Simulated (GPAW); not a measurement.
# Quasiparticle gap of Li2Se (Fm-3m) in GPAW

Aim: the G0W0 gap of Li2Se (Fm-3m) on PBE, step by step.

Method: PBE and many-body steps on it, plane waves, in GPAW 26.7.0.

**1. The structure**

The structure is cubic, space group Fm-3m (No. 225). The conventional cell has a = 6.005 Å, b = 6.005 Å, c = 6.005 Å, α = 90.00°, β = 90.00°, γ = 90.00°. Nearest to Li lie 4 Se at 2.60 Å. Nearest to Se lie 8 Li at 2.60 Å. Farther neighbours and most contacts between anions are not listed.

Coordinates:

```
Li Se
1.0
     0.00000    3.00250    3.00250
     3.00250    0.00000    3.00250
     3.00250    3.00250    0.00000
Li Se
2 1
Direct
  0.25000 0.25000 0.25000
  0.75000 0.75000 0.75000
  0.00000 0.00000 0.00000
```

The cell and positions come from the Crystallography Open Database and are kept as given unless a step says otherwise.

**2. Ground state**

This step: GPAW 26.7.0; DFT, PBE, plane waves, PAW.

The ground-state density comes first.

run.py

```python
import json
import numpy as np
from gpaw.mpi import world
from ase import Atoms
from gpaw import GPAW, PW, FermiDirac

atoms = Atoms(['Li', 'Li', 'Se'],
    cell=[[0.0000000000, 3.0025000000, 3.0025000000],
      [3.0025000000, 0.0000000000, 3.0025000000],
      [3.0025000000, 3.0025000000, 0.0000000000]],
    scaled_positions=[[0.2500000000, 0.2500000000, 0.2500000000],
      [0.7500000000, 0.7500000000, 0.7500000000],
      [0.0000000000, 0.0000000000, 0.0000000000]],
    pbc=(True, True, True))
calc = GPAW(mode=PW(600),
    xc='PBE',
    kpts={'size': (8, 8, 8), 'gamma': True},
    occupations=FermiDirac(0.001),
    nbands=-7,
    convergence={'density': 1e-6, 'bands': -3},
    maxiter=100,
    txt='gs.txt')
atoms.calc = calc
res = {'energy': atoms.get_potential_energy()}
kpts = calc.get_ibz_k_points()
res['kpts'] = kpts
res['eigenvalues'] = [calc.get_eigenvalues(kpt=k) for k in range(len(kpts))]
res['n_electrons'] = calc.get_number_of_electrons()
calc.write('gs.gpw')

if world.rank == 0:
    with open('result.json', 'w') as f:
        json.dump(res, f, default=lambda x: x.tolist())
```

Started as:

```console
mpirun -n 4 gpaw python run.py
```

Numbers of over 12 decimals in the logs are rounded to 6 here.

The program printed:

```text
__  _  _
 | _ |_)|_||  |
 |__||  | ||/\| - 26.7.0

Input parameters:
  mode=PW(ecut=600.0),
  convergence={'density': 1e-06, 'bands': -3},
  kpts=MonkhorstPack(size=(8, 8, 8), gamma=True),
  maxiter=100,
  nbands=-7,
  occupations=Occupations(name='fermi-dirac', width=0.001, fixmagmom=False),
  xc=XC(name='PBE')
  [... matrices ...]
Diagonalizing LCAO Hamiltonian
Converting LCAO to pw mode

                     Li

            Li

       Se

Atoms  # Å, Bohr magnetons
|   | symbol |        x |        y |        z |    initial magnetic moments |
| 0 |     Li | 1.501250 | 1.501250 | 1.501250 | ( 0.0000,  0.0000,  0.0000) |
| 1 |     Li | 4.503750 | 4.503750 | 4.503750 | ( 0.0000,  0.0000,  0.0000) |
| 2 |     Se | 0.000000 | 0.000000 | 0.000000 | ( 0.0000,  0.0000,  0.0000) |

Unit cell  # Å
| periodic |        x |        y |        z |  lengths |    angles |
|      yes | 0.000000 | 3.002500 | 3.002500 | 4.246176 | 60.000000 |
|      yes | 3.002500 | 0.000000 | 3.002500 | 4.246176 | 60.000000 |
|      yes | 3.002500 | 3.002500 | 0.000000 | 4.246176 | 60.000000 |

Number of symmetries: 48
Symmetry operations  # r_c * U_cc + t_c -> r_c
|    | kind |            matrix            |
|  0 |  σ   |  1, 0, 0,  1, 0,-1,  1,-1, 0 |
|  1 |  C2  |  1, 0, 0,  1,-1, 0,  1, 0,-1 |
|  2 |  E   |  1, 0, 0,  0, 1, 0,  0, 0, 1 |
|  3 |  σ   |  1, 0, 0,  0, 0, 1,  0, 1, 0 |
|  4 |  C4  |  1, 0,-1,  1, 0, 0,  1,-1, 0 |
|  5 |  S6  |  1, 0,-1,  1,-1, 0,  1, 0, 0 |
|  6 |  σ   |  1, 0,-1,  0, 1,-1,  0, 0,-1 |
|  7 |  C3  |  1, 0,-1,  0, 0,-1,  0, 1,-1 |
|  8 |  S6  |  1,-1, 0,  1, 0, 0,  1, 0,-1 |
|  9 |  C4  |  1,-1, 0,  1, 0,-1,  1, 0, 0 |
| 10 |  C3  |  1,-1, 0,  0,-1, 1,  0,-1, 0 |
| 11 |  σ   |  1,-1, 0,  0,-1, 0,  0,-1, 1 |
| 12 |  σ   |  0, 1, 0,  1, 0, 0,  0, 0, 1 |
| 13 |  C4  |  0, 1, 0,  0, 1,-1, -1, 1, 0 |
| 14 |  C3  |  0, 1, 0,  0, 0, 1,  1, 0, 0 |
| 15 |  S6  |  0, 1, 0, -1, 1, 0,  0, 1,-1 |
| 16 |  C2  |  0, 1,-1,  1, 0,-1,  0, 0,-1 |
| 17 |  σ   |  0, 1,-1,  0, 1, 0, -1, 1, 0 |
| 18 |  S4  |  0, 1,-1,  0, 0,-1,  1, 0,-1 |
| 19 |  C4  |  0, 1,-1, -1, 1, 0,  0, 1, 0 |
| 20 |  C3  |  0, 0, 1,  1, 0, 0,  0, 1, 0 |
| 21 |  σ   |  0, 0, 1,  0, 1, 0,  1, 0, 0 |
| 22 |  S6  |  0, 0, 1,  0,-1, 1, -1, 0, 1 |
| 23 |  C4  |  0, 0, 1, -1, 0, 1,  0,-1, 1 |
| 24 |  S4  |  0, 0,-1,  1, 0,-1,  0, 1,-1 |
| 25 |  C3  |  0, 0,-1,  0, 1,-1,  1, 0,-1 |
| 26 |  C2  |  0, 0,-1,  0,-1, 0, -1, 0, 0 |
| 27 |  S6  |  0, 0,-1, -1, 0, 0,  0,-1, 0 |
| 28 |  S4  |  0,-1, 1,  1,-1, 0,  0,-1, 0 |
| 29 |  C4  |  0,-1, 1,  0, 0, 1, -1, 0, 1 |
| 30 |  C2  |  0,-1, 1,  0,-1, 0,  1,-1, 0 |
| 31 |  σ   |  0,-1, 1, -1, 0, 1,  0, 0, 1 |
| 32 |  C3  |  0,-1, 0,  1,-1, 0,  0,-1, 1 |
| 33 |  S6  |  0,-1, 0,  0, 0,-1, -1, 0, 0 |
| 34 |  S4  |  0,-1, 0,  0,-1, 1,  1,-1, 0 |
| 35 |  C2  |  0,-1, 0, -1, 0, 0,  0, 0,-1 |
| 36 |  C2  | -1, 1, 0,  0, 1, 0,  0, 1,-1 |
| 37 |  S6  | -1, 1, 0,  0, 1,-1,  0, 1, 0 |
| 38 |  S4  | -1, 1, 0, -1, 0, 1, -1, 0, 0 |
| 39 |  C3  | -1, 1, 0, -1, 0, 0, -1, 0, 1 |
| 40 |  S6  | -1, 0, 1,  0, 0, 1,  0,-1, 1 |
| 41 |  C2  | -1, 0, 1,  0,-1, 1,  0, 0, 1 |
| 42 |  C3  | -1, 0, 1, -1, 1, 0, -1, 0, 0 |
| 43 |  S4  | -1, 0, 1, -1, 0, 0, -1, 1, 0 |
| 44 |  C2  | -1, 0, 0,  0, 0,-1,  0,-1, 0 |
| 45 |  i   | -1, 0, 0,  0,-1, 0,  0, 0,-1 |
| 46 |  σ   | -1, 0, 0, -1, 1, 0, -1, 0, 1 |
| 47 |  C2  | -1, 0, 0, -1, 0, 1, -1, 1, 0 |

BZ-sampling:
  Number of BZ points: 512
  Number of IBZ points: 29

  Monkhorst-Pack size: [8, 8, 8]
  Monkhorst-Pack shift: [0.0625, 0.0625, 0.0625]

K-points  # in reciprocal-cell coordinates
|     |                                coordinates |     weight |
|   0 | (  0.00000000,   0.00000000,   0.00000000) | 0.00195312 |
|   1 | (  0.12500000,   0.12500000,   0.00000000) | 0.01171875 |
|   2 | (  0.12500000,   0.12500000,   0.12500000) | 0.01562500 |
|   3 | (  0.25000000,   0.12500000,   0.12500000) | 0.02343750 |
|   4 | (  0.25000000,   0.25000000,   0.00000000) | 0.01171875 |
|   5 | (  0.25000000,   0.25000000,   0.12500000) | 0.04687500 |
|   6 | (  0.25000000,   0.25000000,   0.25000000) | 0.01562500 |
|   7 | (  0.37500000,   0.25000000,  -0.37500000) | 0.04687500 |
|   8 | (  0.37500000,   0.25000000,   0.12500000) | 0.04687500 |
|   9 | (  0.37500000,   0.25000000,   0.25000000) | 0.04687500 |
| ... |                                            |            |
|  28 | (  0.50000000,   0.50000000,   0.50000000) | 0.00781250 |

Plane wave coefficients: 1832
Cutoff: 600.0 eV

Spin-components: 1 (collinear spins)
Bands:           11
Projectors:      11
Spin-degeneracy: 2
Datatype:        complex128

  Storage: CPU
  Wave functions: 9_222_928 bytes (2_305_732 per core)
  Projectors: 16_768_960 bytes (4_192_240 per core)
  [... matrices ...]
Parallelization:
  kpt:    4
  domain: 1
  band:   1

Density:
  Valence electrons: 8.0
  Components: 1
  Grid points: [24 24 24]
  Charge: 0.0  # |e|

Potential:
  Grid points: [24 24 24]

species:
  Li:
    name:    Lithium
    Z:       3.0
    valence: 1
    core:    2
    charge:  0.0  # [|e|]
    compensation charges:
      type: gauss
      rc: 0.33  # [Å]
      lmax: 2
    cutoffs:
      filter: 1.91  # [Å]
      core: 2.55  # [Å]
    projectors
    | kind |    occ | energy [eV] | rcut [Å] |
    |   2s |  1.000 |      -2.874 |    1.058 |
    |   2p |  0.000 |      -1.090 |    1.058 |
    |    s |        |      24.337 |    1.058 |

    Using partial waves for Li as LCAO basis

  Se:
    name:    Selenium
    Z:       34.0
    valence: 6
    core:    28
    charge:  0.0  # [|e|]
    compensation charges:
      type: gauss
      rc: 0.27  # [Å]
      lmax: 2
    cutoffs:
      filter: 1.77  # [Å]
      core: 2.67  # [Å]
    projectors
    | kind |    occ | energy [eV] | rcut [Å] |
    |   4s |  2.000 |     -17.277 |    0.847 |
    |   4p |  4.000 |      -6.512 |    1.005 |
    |    s |        |       9.935 |    0.847 |
    |    p |        |      20.699 |    1.005 |
    |    d |        |       0.000 |    0.847 |

    Using partial waves for Se as LCAO basis

Reference energy: -66509.107771  # eV

eigensolver:
  PPCG
  Converge bands: -3
  niter=2

density mixing:
  MSR1-Mixer
  Pratt-step length: 0.05
  Maximum mixing coefficient: 0.75
  Old densities: 10
  SVD Regularization: 0.005
  Good broyden scale: 1.0
  Trust region scale: 1.0
  Backstep threshold: 4.0
  History deletion threshold: 6.0
  Fourier metric: weight=20.0, sigma=0.015

occupation numbers:
  Fermi-Dirac:
    width: 0.0010  # eV

poisson solver:
  ecut: 4800.0  # eV

xc functional:
  name: PBE with 2 nearest neighbor stencil

Initialization done in: 0.908 s

convergence criteria:
- Maximum integral of absolute [dens]ity change: 1e-06 electrons / valence electron
- Maximum [total energy] change in last 3 cyles: 0.0005 eV / valence electron
- Maximum integral of absolute [eigenst]ate change: 4e-08 eV^2 / valence electron
maximum number of iterations: 100

SCF iterations
|iter     |     time |      energy | eigst |  dens |
|iter:   1|  |  -11.130031 | +0.67 |       |
|iter:   2|  |  -11.121288 | -1.37 | -1.01 |
|iter:   3|  |  -11.081234 | -2.18 | -1.03 |
|iter:   4|  |  -11.084800 | -3.03 | -1.59 |
|iter:   5|  |  -11.085070c| -4.18 | -2.35 |
|iter:   6|  |  -11.085126c| -5.14 | -2.81 |
|iter:   7|  |  -11.085126c| -6.79 | -3.58 |
|iter:   8|  |  -11.085126c| -7.54c| -4.70 |
|iter:   9|  |  -11.085126c| -8.00c| -5.21 |
|iter:  10|  |  -11.085126c| -8.99c| -6.32c|

Converged in 10 steps
SCF loop duration: 2.125 s (0.212 s/step)
Energy contributions relative to reference atoms: (reference = -66509.107771)
  [... matrices ...]
Energy contributions:
  Kinetic:          14.749336
  Coulomb:         -14.428090
  Zero:             -0.030716
  External:          0.000000
  Xc:              -11.375656
  Entropy:          -0.000000
  Spinorbit:         0.000000
  ----------------------------
  Free energy:     -11.085126
  Extrapolated:    -11.085126

dipole moment: (-22.085476, -22.085476, -22.085476)  # |e|*Ang

Fermi level: 3.121
Eigenvalues  # (at kpt = [0.000, 0.000, 0.000])
| band index |      eig [eV] | occ [0-2] |
|          0 |        -9.696 |     2.000 |
|          1 |         1.696 |     2.000 |
|          2 |         1.696 |     2.000 |
|          3 |         1.696 |     2.000 |
|          4 |         5.077 |     0.000 |
|          5 |         7.321 |     0.000 |
|          6 |         7.321 |     0.000 |
|          7 |         7.321 |     0.000 |
|          8 |        12.648 |     0.000 |
|          9 |        12.648 |     0.000 |
|         10 |        12.648 |     0.000 |

Gap: 2.974 eV
Transition (v -> c):
  (s=0, k=0, n=3, [0.00, 0.00, 0.00]) -> (s=0, k=24, n=4, [0.50, 0.50, 0.00])
Direct/indirect transitions are different
Direct gap: 3.381 eV
Transition at: (s=0, k=0, n=3, [0.00, 0.00, 0.00])
# Writing to gs.gpw (mode='')
  [... matrices ...]
```

The job ended after 4.5 s (4 MPI ranks of Arm Neoverse V2, shared host; peak memory 0.64 GiB; 17 s of CPU time).

This step gave:

```yaml
total_energy: -11.09 eV
gap: 2.974 eV
k_of_the_valence_top: 0, 0, 0
k_of_the_conduction_bottom: 0.5, 0.5, 0
least_direct_gap: 3.381 eV
```

The gap is indirect, with the least direct gap 0.41 eV higher.

**3. Empty states on the mesh, 4×4×4 mesh, 495 bands**

The sums over transitions need many empty states on a uniform mesh; this step solves for them.

run.py

```python
import json
import numpy as np
from gpaw.mpi import world
from gpaw import GPAW

calc = GPAW('gs.gpw').fixed_density(kpts={'size': (4, 4, 4), 'gamma': True},
    parallel={'domain': 1, 'band': 1},
    txt='nscf.txt')
calc.diagonalize_full_hamiltonian(nbands=495)
calc.write('full.gpw', mode='all')
res = {}
kpts = calc.get_ibz_k_points()
res['kpts'] = kpts
res['eigenvalues'] = [calc.get_eigenvalues(kpt=k) for k in range(len(kpts))]
res['n_electrons'] = calc.get_number_of_electrons()

if world.rank == 0:
    with open('result.json', 'w') as f:
        json.dump(res, f, default=lambda x: x.tolist())
```

Started as:

```console
mpirun -n 4 gpaw python run.py
```

The program printed:

```text
Diagonalizing LCAO Hamiltonian
Converting LCAO to pw mode
convergence criteria:
- Maximum integral of absolute [eigenst]ate change: 4e-08 eV^2 / valence electron
maximum number of iterations: 100

SCF iterations
|iter     |     time |      energy | eigst |  dens |
|iter:   1|  |             | +0.69 |       |
|iter:   2|  |             | -1.61 |       |
|iter:   3|  |             | -3.78 |       |
|iter:   4|  |             | -5.39 |       |
|iter:   5|  |             | -7.05 |       |
|iter:   6|  |             | -7.69c|       |
SCF steps: 6
  __  _  _
 | _ |_)|_||  |
 |__||  | ||/\| - 26.7.0

Input parameters:
  mode=PW(ecut=600.0),
  convergence={'density': 1e-06, 'bands': -3},
  gpts=array([24, 24, 24]),
  kpts=MonkhorstPack(size=(4, 4, 4), gamma=True),
  maxiter=100,
  nbands=11,
  occupations=Occupations(name='fermi-dirac', width=0.001, fixmagmom=False),
  parallel={'domain': 1, 'band': 1},
  xc=XC(name='PBE')
Matrix size: 1812x1812
# Writing to full.gpw (mode='all')
  [... matrices ...]

timing:  # [seconds]
  Total: 11.180  # ━━━━━━━━━━━━━━━━━━━━━━━━━━━━━━━━━━━━━━━━━━━━━━━━━━━━━━━━━━
```

The job ended after 14 s (4 MPI ranks; peak memory 1.7 GiB; 55 s of CPU time).

This step gave:

```
gap                                                           : 2.974 eV
k of the valence top                                          : 0, 0, 0
k of the conduction bottom                                    : 0.5, 0.5, 0
least direct gap                                              : 3.381 eV
k points computed                                             : 8
lowest point of the top converged band, above the valence top : 239.2311 eV
```

On this mesh the gap is 2.974 eV.

**4. Screening and self-energy, 4×4×4 mesh, 225 bands, screening to 150 eV**

G0W0 replaces the xc potential by the self-energy, built once from these orbitals. Only a window of levels is corrected, while the sums run over the empty bands that the input names.

This step: G0W0 on PBE, plane waves, PAW.

run.py

```python
import json
import numpy as np
from gpaw.mpi import world
from gpaw.response.g0w0 import G0W0

gw = G0W0('full.gpw',
    filename='gw',
    kpts=[0, 5],
    bands=(2, 6),
    ecut=150,
    nbands=225,
    integrate_gamma='WS',
    ppa=True)
gw.calculate()
res = {mode: {k: v for k, v in r.items() if k != 'sigma_eskwn'}
       for mode, r in gw.all_results.items()}

if world.rank == 0:
    with open('result.json', 'w') as f:
        json.dump(res, f, default=lambda x: x.tolist())
```

Started as:

```console
mpirun -n 4 gpaw python run.py
```

The program printed:

```text
Using integrator: PointIntegrator
FrequencyGridDescriptor(from 0.000+0.000j to 0.000+27.211j eV, 2 points)
Nonperiodic BCs:  [False False False]
Using integrator: PointIntegrator
FrequencyGridDescriptor(from 0.000+0.000j to 0.000+27.211j eV, 2 points)
Nonperiodic BCs:  [False False False]
  ___  _ _ _
 |   || | | |
 | | || | | |
 |__ ||_____|
 |___|

BZ k-points: Symmetries present (total): 48

  [... matrices ...]
64 k-points: 4 x 4 x 4 Monkhorst-Pack grid + [1/8,1/8,1/8]
8 k-points in the irreducible part of the Brillouin zone
       k-points in crystal coordinates                weights
   0:     0.00000000    0.00000000    0.00000000          1/64
   1:     0.25000000    0.25000000    0.00000000          6/64
   2:     0.25000000    0.25000000    0.25000000          8/64
   3:     0.50000000    0.25000000   -0.25000000          6/64
   4:     0.50000000    0.25000000    0.25000000         12/64
   5:     0.50000000    0.50000000    0.00000000          3/64
   6:     0.50000000    0.50000000    0.25000000         24/64
   7:     0.50000000    0.50000000    0.50000000          4/64

Distributing spins, k-points and bands (1 x 2 x 4) over 4 processes
Number of blocks: 1

Quasi particle states:
k-points (IBZ indices): [0, 5]
Band range: (2, 6)
  [... matrices ...]
Computational parameters:
Plane wave cut-off: 150 eV
Number of bands: 225
Coulomb cutoff: None
Broadening: 0.1 eV

fxc modes: GW
Kernel: RPA
Using Godby-Needs plasmon-pole approximation:
  Fitting energy: i*E0, E0 = 1.000 Hartree
Summing all q:

Calculating screened Coulomb potential
No Coulomb truncation
FrequencyGridDescriptor(from 0.000+0.000j to 0.000+27.211j eV, 2 points)
Removing empty qpoint cache files...

Calculating chi0 body with:
    Ground state adapter containing:
    Number of spins: 1
    Number of kpoints: 64
    Number of irreducible kpoints: 8
    Number of completely occupied states: 4
    Number of partially occupied states: 4
    Occupied states memory: 0.84375 M / cpu

    Linear response parametrization:
    q_c: [0.0, 0.0, 0.0]
    Number of frequency points: 2
    Planewave cutoff: 150.0
    Number of bands: 225
    Number of planewaves: 229
    Broadening (eta): 1e-06
    comm.size: 4
    kncomm.size: 4
    blockcomm.size: 1

    Memory estimate of potentially large arrays:
        chi0_wGG: 1.600372 M / cpu
Integrating chi0 body.

Symmetries of q_c:
    Direct symmetries (Uq -> q): 48
    Indirect symmetries (TUq -> q): 0
In total 48 allowed symmetries.

  [... matrices ...]
8 groups of equivalent kpoints. 87.5% reduction.

Integral kind: response function
Integrating chi0 head and wings.

Symmetries of q_c:
    Direct symmetries (Uq -> q): 48
    Indirect symmetries (TUq -> q): 0
In total 48 allowed symmetries.

  [... matrices ...]
8 groups of equivalent kpoints. 87.5% reduction.

Integral kind: response function wings

Calculating chi0 body with:
    Ground state adapter containing:
    Number of spins: 1
    Number of kpoints: 64
    Number of irreducible kpoints: 8
    Number of completely occupied states: 4
    Number of partially occupied states: 4
    Occupied states memory: 0.84375 M / cpu

    Linear response parametrization:
    q_c: [0.25, 0.25, 0.0]
[... the further q-points ...]

Results:
f:      Occupation numbers
eps:     KS-eigenvalues [eV]
vxc:     KS vxc [eV]
exx:     Exact exchange [eV]
sigma:   Self-energies [eV]
dsigma:  Self-energy derivatives
Z:       Renormalization factors
qp:      QP-energies [eV]

k-point 0 (0): (0.000, 0.000, 0.000)                GW
band       f     eps     vxc     exx   sigma  dsigma       Z      qp
                                                                   GW
   2   1.000   1.696 -14.411 -17.208   1.326  -0.262   0.793   0.530
   3   1.000   1.696 -14.411 -17.208   1.326  -0.262   0.793   0.530
   4   0.000   5.077  -9.743  -5.864  -3.364  -0.219   0.820   5.499
   5   0.000   7.321  -8.438  -4.103  -3.575  -0.222   0.818   7.942

k-point 1 (5): (0.500, 0.500, 0.000)                GW
band       f     eps     vxc     exx   sigma  dsigma       Z      qp
                                                                   GW
   2   1.000   0.257 -12.630 -15.961   1.666  -0.275   0.784  -1.048
   3   1.000   0.257 -12.630 -15.961   1.666  -0.275   0.784  -1.048
   4   0.000   4.670  -7.367  -3.856  -3.169  -0.210   0.826   4.953
   5   0.000   7.876  -9.370  -5.079  -3.670  -0.226   0.815   8.382
```

Elapsed: 57 s, on 4 MPI ranks; peak memory 1.2 GiB; 3.8 min of CPU time.

This step gave:

```
G0W0 gap on the points computed              : 4.423 eV
least direct G0W0 gap on the computed points : 4.969 eV
Z at the valence top                         : 0.7927
Z at the conduction bottom                   : 0.8262
starting gap on the mesh                     : 2.974 eV
k of the valence top                         : 0, 0, 0
k of the conduction bottom                   : 0.5, 0.5, 0
```

The gap on the mesh goes from 2.97 eV to 4.42 eV, a correction of +1.45 eV.

Limits: finite bands, cutoff and mesh; no spin-orbit coupling; coarse k mesh. v1 is the top filled band, c1 the lowest empty one. Levels before and after the correction, in eV, zero at the valence-band top of each column:

```
           conduction bottom  valence top
Kohn-Sham               2.97         0.00
     G0W0               4.42         0.00
```

```csv
,level,energy (eV)
Kohn-Sham,Γ v2-v1,0.000
Kohn-Sham,Γ c1,3.381
Kohn-Sham,Γ c2,5.624
Kohn-Sham,(0.5 0.5 0) v2-v1,-1.439
Kohn-Sham,(0.5 0.5 0) c1,2.974
Kohn-Sham,(0.5 0.5 0) c2,6.180
G0W0,Γ v2-v1,0.000
G0W0,Γ c1,4.969
G0W0,Γ c2,7.411
G0W0,(0.5 0.5 0) v2-v1,-1.578
G0W0,(0.5 0.5 0) c1,4.423
G0W0,(0.5 0.5 0) c2,7.852
```

**5. Where the time went**

Times are wall times on 4 MPI ranks of Arm Neoverse V2, shared host, good to a factor of about two.

```
                     step   time  share  memory (GiB)
             ground state  4.5 s    6 %          0.64
 empty states on the mesh   14 s   18 %           1.7
screening and self-energy   57 s   76 %           1.2
```

**6. What came out**

| Property | Result |
| --- | --- |
| PBE gap | 2.97 eV, indirect |
| G0W0 gap on the mesh | 4.42 eV |
| GW settings | 4×4×4 mesh, 225 bands, screening to 150 eV, Godby-Needs plasmon pole |
| known limits | not at the basis limit; no spin-orbit coupling; coarse k mesh |

In words: G0W0 moves the gap on the mesh from 2.97 eV to 4.42 eV (+1.45 eV), with Z of 0.79 and 0.83 at the edges. Only 2 of the mesh's irreducible points were corrected, so a valley elsewhere could overtake. The dearest step here is «screening and self-energy». Bands and cutoff are finite, so the gap is not at the basis limit. The miss can reach some tenths of an eV and take either sign; the mesh is an error of its own. These stock PAW sets were not made for GW; the filled d or f shell of Se lies in the frozen core, which bears on start and correction. In the G0W0 run levels were corrected at 2 k points alone, so a gap called «on the mesh» is the least over those, and an edge elsewhere would be missed. The 4×4×4 mesh is coarse for this cell, which bears on the long-range parts of exchange and screening. The many-body steps are scalar-relativistic: spin-orbit coupling is not in them.

[Paths, hosts, dates, memory and timing lines, banners, echoed tables and standing remarks are left out of the program output.]

[Logs are printed without paths, hosts, clocks, repeated set-up lines and the standing remarks that a program may print on its own settings, such as how far it seeks lower states.]

[Runs of the session that timed out or met a known fault of the program may be left out.]

[Hosts, paths, dates, database ids (printed as entryN), source tags and the programs' standing remarks are cut or masked in the printed files.]
